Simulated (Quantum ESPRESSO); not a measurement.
# BP: the gap against the share of exact exchange, part 3 of 3

Aim: the gap of BP for a series of mixing parameters, and the slope.

Quantum ESPRESSO 7.5; DFT PBE, scalar-relativistic, plane waves, PseudoDojo norm-conserving pseudopotentials, table sr-pbe-0.4.1-standard (the session's first sound run).

So far. Step 7 (Hybrid run, α = 0.2): At α = 0.2 the gap is 2.498 eV, +297 meV from α = 0.15.

### 8. Hybrid run, α = 0.25

Level of this step: DFT PBE0-type hybrid, scalar-relativistic, plane waves, PseudoDojo norm-conserving pseudopotentials, table sr-pbe-0.4.1-standard (Quantum ESPRESSO).

Against step 7, at the same geometry, the exact exchange changes.

scf.in

```
&control
   calculation = 'scf'
   prefix = 'x'
   outdir = './tmp'
   pseudo_dir = './pseudo'
   tprnfor = .false.
   tstress = .false.
/
&system
   ibrav = 0
   nat = 2
   ntyp = 2
   ecutwfc = 76.0
   input_dft = 'pbe0'
   occupations = 'fixed'
   nbnd = 6
   nqx1 = 4
   nqx2 = 4
   nqx3 = 4
   ecutfock = 114
   exx_fraction = 0.25
/
&electrons
   conv_thr = 1.0d-08
   mixing_beta = 0.7
   electron_maxstep = 100
/
ATOMIC_SPECIES
 B      10.8100  B.upf
 P      30.9738  P.upf
CELL_PARAMETERS angstrom
     0.000000000    2.269000000    2.269000000
     2.269000000    0.000000000    2.269000000
     2.269000000    2.269000000    0.000000000
ATOMIC_POSITIONS crystal
 B      0.000000000   0.000000000   0.000000000
 P      0.750000000   0.750000000   0.750000000
K_POINTS automatic
 4 4 4 0 0 0
```

Run with:

```
OMP_NUM_THREADS=1 mpirun -n 4 pw.x -nk 4 -in scf.in > scf.out
```

The program printed:

```text
[banner, memory and clock lines left out]
Program PWSCF v.7.5

     IMPORTANT: XC functional enforced from input :
     Exchange-correlation= PBE0
                           (   6   4   8   4   0   0   0)
     EXX-fraction              =        0.25
     Any further DFT definition will be discarded
     Please, verify this is what you really want

     EXX fraction changed:   0.25
     Message from routine setup :
     BEWARE: nonlinear core correction is not consistent with hybrid XC
[...]
convergence has been achieved in   1 iterations

     Using ACE for calculation of exact exchange
     ACE projected onto     6 (nbndproj) and applied to     6 (nbnd) bands
     BEWARE: negative dexx:  -0.813E-08

!!   total energy              =     -19.56472340 Ry
     Harris-Foulkes estimate   =     -19.56472340 Ry
     est. exchange err (dexx)  =          8.1E-09 Ry
     - averaged Fock potential =       2.52504299 Ry
     + Fock energy (ACE)       =      -1.26252160 Ry

     EXX self-consistency reached

     XML data file, charge density, pseudopotentials, collected wavefunctions
```

It took 26 s on 4 MPI ranks of AMD EPYC 7571, shared host; peak memory 0.14 GiB.

At α = 0.25 the gap is 2.798 eV, +300 meV from α = 0.2.

### 9. Hybrid run, α = 0.3

Against step 8, at the same geometry, the exact exchange changes.

Changes to scf.in since step 8:

```diff
@@ -20,3 +20,3 @@
    ecutfock = 114
-   exx_fraction = 0.25
+   exx_fraction = 0.3
 /
```

The program printed:

```text
[banner, memory and clock lines left out]
Program PWSCF v.7.5

     IMPORTANT: XC functional enforced from input :
     Exchange-correlation= PBE0
                           (   6   4   8   4   0   0   0)
     EXX-fraction              =        0.25
     Any further DFT definition will be discarded
     Please, verify this is what you really want

     EXX fraction changed:   0.30
     Message from routine setup :
     BEWARE: nonlinear core correction is not consistent with hybrid XC
[...]
convergence has been achieved in   1 iterations

     Using ACE for calculation of exact exchange
     ACE projected onto     6 (nbndproj) and applied to     6 (nbnd) bands
     BEWARE: negative dexx:  -0.680E-08

!!   total energy              =     -19.52196109 Ry
     Harris-Foulkes estimate   =     -19.52196109 Ry
     est. exchange err (dexx)  =          6.8E-09 Ry
     - averaged Fock potential =       3.03168707 Ry
     + Fock energy (ACE)       =      -1.51584363 Ry

     EXX self-consistency reached

     XML data file, charge density, pseudopotentials, collected wavefunctions
```

The job ended after 28 s (4 MPI ranks; peak memory 0.14 GiB).

At α = 0.3 the gap is 3.101 eV, +303 meV from α = 0.25.

### 10. Hybrid run, α = 0.35

Against step 9, at the same geometry, the exact exchange changes.

Changes to scf.in since step 9:

```diff
@@ -20,3 +20,3 @@
    ecutfock = 114
-   exx_fraction = 0.3
+   exx_fraction = 0.35
 /
```

The program printed:

```text
[banner, memory and clock lines left out]
Program PWSCF v.7.5

     IMPORTANT: XC functional enforced from input :
     Exchange-correlation= PBE0
                           (   6   4   8   4   0   0   0)
     EXX-fraction              =        0.25
     Any further DFT definition will be discarded
     Please, verify this is what you really want

     EXX fraction changed:   0.35
     Message from routine setup :
     BEWARE: nonlinear core correction is not consistent with hybrid XC
[...]
convergence has been achieved in   1 iterations

     Using ACE for calculation of exact exchange
     ACE projected onto     6 (nbndproj) and applied to     6 (nbnd) bands
     BEWARE: negative dexx:  -0.431E-08

!!   total energy              =     -19.47936671 Ry
     Harris-Foulkes estimate   =     -19.47936671 Ry
     est. exchange err (dexx)  =          4.3E-09 Ry
     - averaged Fock potential =       3.53884553 Ry
     + Fock energy (ACE)       =      -1.76942282 Ry

     EXX self-consistency reached

     XML data file, charge density, pseudopotentials, collected wavefunctions
```

Run time: 31 s. Hardware: 4 MPI ranks; peak memory 0.14 GiB; 2.1 min of CPU time.

At α = 0.35 the gap is 3.406 eV, +305 meV from α = 0.3.

### 11. Hybrid run, α = 0.4

Against step 10, at the same geometry, the exact exchange changes.

Changes to scf.in since step 10:

```diff
@@ -20,3 +20,3 @@
    ecutfock = 114
-   exx_fraction = 0.35
+   exx_fraction = 0.4
 /
```

The program printed:

```text
[banner, memory and clock lines left out]
Program PWSCF v.7.5

     IMPORTANT: XC functional enforced from input :
     Exchange-correlation= PBE0
                           (   6   4   8   4   0   0   0)
     EXX-fraction              =        0.25
     Any further DFT definition will be discarded
     Please, verify this is what you really want

     EXX fraction changed:   0.40
     Message from routine setup :
     BEWARE: nonlinear core correction is not consistent with hybrid XC
[...]
convergence has been achieved in   1 iterations

     Using ACE for calculation of exact exchange
     ACE projected onto     6 (nbndproj) and applied to     6 (nbnd) bands
     BEWARE: negative dexx:  -0.313E-08

!!   total energy              =     -19.43693658 Ry
     Harris-Foulkes estimate   =     -19.43693658 Ry
     est. exchange err (dexx)  =          3.1E-09 Ry
     - averaged Fock potential =       4.04650729 Ry
     + Fock energy (ACE)       =      -2.02325369 Ry

     EXX self-consistency reached

     XML data file, charge density, pseudopotentials, collected wavefunctions
```

Elapsed: 34 s, on 4 MPI ranks; peak memory 0.14 GiB.

At α = 0.4 the gap is 3.714 eV, +308 meV from α = 0.35.

### 12. Hybrid run, α = 0.45

Against step 11, at the same geometry, the exact exchange changes.

Changes to scf.in since step 11:

```diff
@@ -20,3 +20,3 @@
    ecutfock = 114
-   exx_fraction = 0.4
+   exx_fraction = 0.45
 /
```

The program printed:

```text
[banner, memory and clock lines left out]
Program PWSCF v.7.5

     IMPORTANT: XC functional enforced from input :
     Exchange-correlation= PBE0
                           (   6   4   8   4   0   0   0)
     EXX-fraction              =        0.25
     Any further DFT definition will be discarded
     Please, verify this is what you really want

     EXX fraction changed:   0.45
     Message from routine setup :
     BEWARE: nonlinear core correction is not consistent with hybrid XC
[...]
convergence has been achieved in   1 iterations

     Using ACE for calculation of exact exchange
     ACE projected onto     6 (nbndproj) and applied to     6 (nbnd) bands
     BEWARE: negative dexx:  -0.732E-08

!!   total energy              =     -19.39466719 Ry
     Harris-Foulkes estimate   =     -19.39466719 Ry
     est. exchange err (dexx)  =          7.3E-09 Ry
     - averaged Fock potential =       4.55466178 Ry
     + Fock energy (ACE)       =      -2.27733100 Ry

     EXX self-consistency reached

     XML data file, charge density, pseudopotentials, collected wavefunctions
```

It took 35 s on 4 MPI ranks; peak memory 0.14 GiB.

At α = 0.45 the gap is 4.024 eV, +311 meV from α = 0.4.

### 13. Outcome

```yaml
alpha_0p01: gap 1.385 eV
alpha_0p05: gap 1.616 eV
alpha_0p1: gap 1.907 eV
alpha_0p15: gap 2.201 eV
alpha_0p2: gap 2.498 eV
alpha_0p25: gap 2.798 eV
alpha_0p3: gap 3.101 eV
alpha_0p35: gap 3.406 eV
alpha_0p4: gap 3.714 eV
alpha_0p45: gap 4.024 eV
```

What this shows: The gap grows almost linearly with the share α of exact exchange: E_g = 1.31 eV + 6.00 eV · α, with a largest miss of 16 meV. The exchange is unscreened, so its long-range part is mixed in too and converges slowly with the mesh. The gap is read on the 4×4×4 mesh, with exchange summed on 4×4×4 points; an extremum off the mesh would lower it, and a coarse exchange sum shifts gap and slope. Total energies of these runs are not comparable with the semilocal one. The pseudopotentials and their core corrections were made with PBE.

[Launcher and loader lines and one remark on files are left out of these logs.]

[Logs are printed without paths, hosts, clocks, repeated set-up lines and the standing remarks that a program may print on its own settings, such as how far it seeks lower states.]

[Hosts, paths, dates, database ids (printed as entryN), source tags and the programs' standing remarks are cut or masked in the printed files.]
